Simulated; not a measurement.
# S_F in NaAsF6 (R-3), charge −1, part 2 of 2

Aim: the structure, spin and electronic states of S_F in NaAsF6 (R-3) with charge −1. The model is a cell of 64 host atoms with 1 F taken out and 1 S put in.

Plane-wave PAW DFT, PBEsol; relaxation and single points of a defect supercell at fixed charge in a uniform background.

So far: The structure; Relaxing the atoms, PBEsol.

**3. Levels and charges at this geometry**

Level of this step: plane-wave PAW DFT, PBEsol; single point of a charged defect supercell on the structure relaxed with PBEsol.

The relaxed structure is kept and the sampling changed to a 2×2×2 shifted mesh. This run also reports how far each state near the gap is spread.

The sampling is now a 2×2×2 shifted mesh.

File qm1.point/input.yaml:

```yaml
crystal:
  checkpoint: "../qm1.relax.run"
  host: checkpoint
total_charge: -1
basis:
  ecutwfc: 420
  xc_grid: 2
hamiltonian:
  xc: pbesol
kpoints:
  mp_grid: { grid: [2, 2, 2], shift: [0.5, 0.5, 0.5] }
scf:
  occupations: { method: fermi_dirac, width: 0.01 }
  max_iter: 100
output:
  forces: true
  eigenvalues: true
  charged_corrections:
    epsilon: 1.84
    static_epsilon: [3.75, 3.75, 3.97]
    defect_position: [0.447889, 0.340623, 0.604626]
  eigenstates: { localisation: true }
  populations: true
  band_densities: [{ bands: [v1, v1] }, { bands: [c1, c1] }]
  write_density: true
  write_potential: true
  volumetric_format: npy
  elf: true
checkpoint:
  read: "../qm1.relax.run"
  write: "../qm1.point.run"
  compress: false
  write_wavefunctions: false
  write_every: 100000
```

On the command line:

```console
dft run input.yaml --threads 4 --pin off --max-ram 7536MiB --backend cpu --events-out ev --progress --plain --runs-dir out
```

Numbers of over 12 decimals in the logs are rounded to 6 here.

The log of the run:

```text
[...]
crystal.checkpoint: the structure is that of <dir>, a `relax` run, at its step 11: its result, under pbesol at a charge of -1 e; 64 atoms read, 0 with a starting moment; crystal.structure_sha256 for this input is
[...]
Crystal: 64 atoms, lattice volume = 948.449 Å³
Basis set: ecut = 420 eV, 18487 PW (Γ), exchange–correlation on 160×160×160 points (8 copies of the dense FFT grid, shifted against one another)
Bands: 328, of which v1, the nominal top of the filled ones, is band 264 counted from 1 (263 counted from 0)
Symmetry: 1 space group operations
[...]
k-points: 4 of 8 (time reversal used)
[...]
SCF iter   5: F=-88832.165998 eV  HF=-88832.165998 eV  |F-HF|=2.23e-8  |Δ(HF+E_count)|=   2.86e-8  Δρ=3.09e-6  dr2=8.29e-8  ethr=1.89e-11  ⟨swp⟩=10.0  Hψ=7981  notcnv=0
SCF 1 converged in 5 iterations: F = -88832.165998 eV  dr2 = 8.29e-8
[...]
SCF converged after 5 iterations
Free energy (F): -88832.165998 eV
[...]
Internal energy: -88832.165998 eV  (E = F + TS)
E sigma→0 (E₀):  -88832.165998 eV
Fermi energy:    3.594481 eV
[...]
--- Forces (eV/Å), atoms counted from 1 ---
  atom   1  Na     0.00008817     0.00343494     0.00358254
  atom   2  As    -0.00637083     0.00313222     0.00085233
  [... 6 atoms left out ...]
  atom   9  Na    -0.01252329    -0.00611225    -0.00948516
  [... 1 atom left out ...]
  atom  11  F      0.00893131     0.00700864    -0.00474608
  atom  12  S     -0.00441700     0.00980219     0.00297141
  atom  13  F     -0.00491402     0.00483654    -0.00073323
  atom  14  F     -0.00206851    -0.00278925    -0.00094147
  [... 6 atoms left out ...]
  atom  21  F      0.00939726    -0.00696079     0.00488644
  [... 8 atoms left out ...]
  atom  30  F      0.00570480     0.00482471    -0.00858495
  [... 4 atoms left out ...]
  atom  35  F     -0.00127203    -0.00736476    -0.00495111
  [... 12 atoms left out ...]
  atom  48  F     -0.00549047     0.00606415     0.00726742
  [... 9 atoms left out ...]
  atom  58  As     0.00881763    -0.01120827     0.01153318
  [... 6 atoms left out ...]
  max |Σ_I F_I| component: 9.16e-5 eV/Å
--- Charged-cell corrections in eV (Makov–Payne, q = -1.000 e, ε = 1.840 of the electrons, [3.750, 3.750, 3.970] with the ions) ---
[...]
E_corr1          = +1.149344  (monopole, q²α_M/2εL)
  F Makov-Payne    = n/a  (the rows are of the electrons' constant alone; dft place-levels tells what screens the charge)
[...]
--- Band table (eV) ---
[...]
[... further k-points left out ...]
--- Löwdin populations: 64 sites ---
  site symbol       q [e]
     0     Na      8.2009
     1     As     12.7458
  [... 6 atoms left out ...]
     8     Na      8.2374
  [... 1 atom left out ...]
    10      F      7.4572
    11      S      6.5719
    12      F      7.4581
    13      F      7.4570
  [... 6 atoms left out ...]
    20      F      7.4946
  [... 8 atoms left out ...]
    29      F      7.5081
  [... 4 atoms left out ...]
    34      F      7.5055
  [... 12 atoms left out ...]
    47      F      7.5211
  [... 9 atoms left out ...]
    57     As     13.1647
  [... 6 atoms left out ...]
  spilling = 0.004830 (of n_electrons = 528.000000)
--- Band densities, each state counted as filled ---
  window                                       electrons  max residual (eV)  cut levels
  bands: [v1, v1]                               2.000000             2.1e-9           0
  bands: [c1, c1]                               2.000000             1.8e-4           0
```

It took 90 s on 4 threads of Arm Neoverse V1, shared host; peak memory 5.2 GiB; 6 min of CPU time.

The column dr2 measures how far the density is from self-consistency, as an energy; F and HF (Harris–Foulkes) agree once it is small.

Under PBEsol at a 2×2×2 shifted mesh the largest force component on this structure is 0.01 eV/Å.

States next to the filling edge at the first k-point, on the run's own zero (eigenstates.tsv). The participation number counts the atoms that a state is spread over, of 64; bands count from 0.

```csv
spin,band,energy (eV),occupation,participation,largest share on,share
both,258,-0.489,2.00,3.4,F55,0.48
both,259,-0.372,2.00,2.8,F55,0.54
both,260,-0.339,2.00,4.5,F35,0.28
both,261,0.340,2.00,4.7,S12,0.39
both,262,2.400,2.00,1.7,S12,0.76
both,263,2.523,2.00,1.7,S12,0.76
both,264,4.654,0.00,49.0,As50,0.05
both,265,5.157,0.00,32.7,As50,0.08
both,266,5.258,0.00,22.4,As50,0.12
both,267,5.285,0.00,19.1,As26,0.14
both,268,5.339,0.00,21.4,As10,0.10
```

Under PBEsol at the first k-point of a 2×2×2 shifted mesh, the highest filled state is spread over 2 of 64 atoms, and the lowest empty one, 2.13 eV above it, is spread over 49 of 64 atoms.

Löwdin populations of the atoms near the centre, and their excess over far atoms of the same element, which can also hold differences between inequivalent host sites (the log counts sites from 0):

```csv
atom,distance from the centre (Å),electrons,excess
S12,0.80,6.572,-
As58,1.95,13.165,0.418
Na9,2.25,8.237,0.033
F21,2.40,7.495,0.036
F30,2.57,7.508,0.049
F35,3.00,7.506,0.047
F48,3.16,7.521,0.062
F13,3.24,7.458,-0.001
```

Smooth density of the highest filled band in the bc plane at fractional x = 0.448, through the centre, with atoms of F and As within 0.45 Å of it.

Ten even steps from '_' (0.00 Å⁻³) to '@' (0.21 Å⁻³), each cell a mean:
```
________________________________________________________________
________________________________________________________________
________________________________________________________________
________________________________________________________________
________________________________________________________________
______________..::::..__________________________________________
______________::==**==::..______________________________________
______________..==@@@@**--..____..______________________________
__________________--**##++::____....____________________________
________________........::....__________________________________
________________..::--::________________________________________
__________________..::::::..____________________________________
______________________......____________________________________
________________________________________________________________
________________________________________________________________
________________________________________________________________
________________________________________________________________
________________________________________________________________
________________________________________________________________
________________________________________________________________
________________________________________________________________
________________________________________________________________
________________________________________________________________
________________________________________________________________
```
Columns run along b (11.3 Å), rows up along c (11.3 Å). Atoms in or near the plane, at fractional coordinates: F at (0.34, 0.10), F at (0.84, 0.09), F at (0.55, 0.16), F at (0.83, 0.62), F at (0.56, 0.66), F at (0.72, 0.39), As at (0.52, 0.48).

Smooth density of the lowest empty band in the bc plane at fractional x = 0.448, through the centre, with atoms of F and As within 0.45 Å of it.

Ten even steps from '_' (0.00 Å⁻³) to '@' (0.12 Å⁻³), each cell a mean:
```
......________________________..::::::..________________________
________________________________________________________________
________________________________________________________________
________________________________________________________________
________________________________________________________________
________________________________________________________________
________________________________________________________________
________________________________________________________________
....______________________________________________....--________
______________________________________________________**::__....
::..________________________________________________________..::
..::::______________________________________________________..::
..::::..______________________________________________________..
________________________________________________________________
________________________________________________________________
________________________________________________________________
________________________________________________________________
________________________________________________________________
________________________________________________________________
________________________________________________________________
....______________::....________::--____________________________
__________________..::@@++__....__..________________..**--__....
::..__________________::--__::----::__________________::--__..::
::::::______________________..--------..______________________::
```
Columns run along b (11.3 Å), rows up along c (11.3 Å). Atoms in or near the plane, at fractional coordinates: F at (0.34, 0.10), F at (0.84, 0.09), F at (0.55, 0.16), F at (0.83, 0.62), F at (0.56, 0.66), F at (0.72, 0.39), As at (0.52, 0.48).

Electrostatic potential energy in the bc plane at fractional x = 0.448, through the centre, with atoms of F and As within 0.45 Å of it. With pseudopotentials it is smooth inside the atoms' cores, unlike the true potential.

Ten even steps from '0' (-31 eV) to '9' (9 eV), each cell a mean:
```
43357899999999754335789999999986
76568999999999987556889999999998
98888999999999999888899999999999
99999999999999999999999999999999
99999999999999999999999999999999
99999999999999999999999999999999
99999999999999999999999999999999
46899998878999984479999973479997
10489999755689884027999970005776
32489999865578765337999995000543
43589999998778634447999999744534
65368999999998745744799999999744
44357999999999864553575799999975
65568899999999987544550049999998
98888999999999999877773005999999
99999999999999999999999646999999
99999999999999999999999999999999
99999999999999999999999999999999
89999999999999999999999999999998
15899999867899852489999998899984
00599999700268750049999982137875
34689999930005443248999983001543
43589999995214334358999998400334
55368999999987545436899999987753
```
Columns run along b (11.3 Å; values clipped at the 3rd and 97th percentile), rows up along c (11.3 Å). Atoms in or near the plane, at fractional coordinates: F at (0.34, 0.10), F at (0.84, 0.09), F at (0.55, 0.16), F at (0.83, 0.62), F at (0.56, 0.66), F at (0.72, 0.39), As at (0.52, 0.48).

**4. Summary of results**

| Property | Result |
| --- | --- |
| charge | −1 |
| total moment | none, the run has no spin polarisation |
| energy gained in the first finished relaxation of this state as set up | 5.55 eV, from the randomly displaced start |
| largest displacement from the ideal sites | 1.02 Å |
| neighbours of S12 | As 2.14, Na 2.78, F 2.91, Na 2.92, Na 2.93, F 2.93, F 2.95 Å |
| move of S12 off its site | 0.80 Å |
| highest filled state at the first k-point | spread over 2 of 64 atoms |
| lowest empty state at the first k-point | 2.13 eV above it, spread over 49 of 64 atoms |

What this shows: At charge −1 the cell relaxes by 5.55 eV from its start (a figure that depends in part on that start) in its first finished relaxation; after the last one (PBEsol) atoms stand up to 1.02 Å from the ideal sites; at the first k-point the highest filled state is spread over 2 of 64 atoms and the lowest empty one lies 2.13 eV above it. The energy fell by 5.547 eV from the randomly displaced start; against the sites as typed, F48 ends farthest off, by 1.02 Å, once the mean shift is taken out. S12 ends 0.80 Å from where it was put, so the defect's name tells the start alone. Atoms in the farther half of the cell moved by 0.10 Å (median): the host may distort by itself, the coarse k-points may move its atoms, or the cell is too small for the defect's strain, so these moves and energies may not be those of an isolated defect. Keep in mind: PBEsol makes the gap too small and tends to spread out bound carriers.

[Logs are printed without paths, hosts, clocks, repeated set-up lines and the standing remarks that a program may print on its own settings, such as how far it seeks lower states.]

[Hosts, paths, dates, database ids (printed as entryN), source tags and the programs' standing remarks are cut or masked in the printed files.]

[A defect's name tells the site on which it was built; relaxed atoms can leave that site.]

[For some hosts the program warned that the k-mesh of the response run may be too coarse for force constants and the static dielectric constant; such warnings are not shown here.]
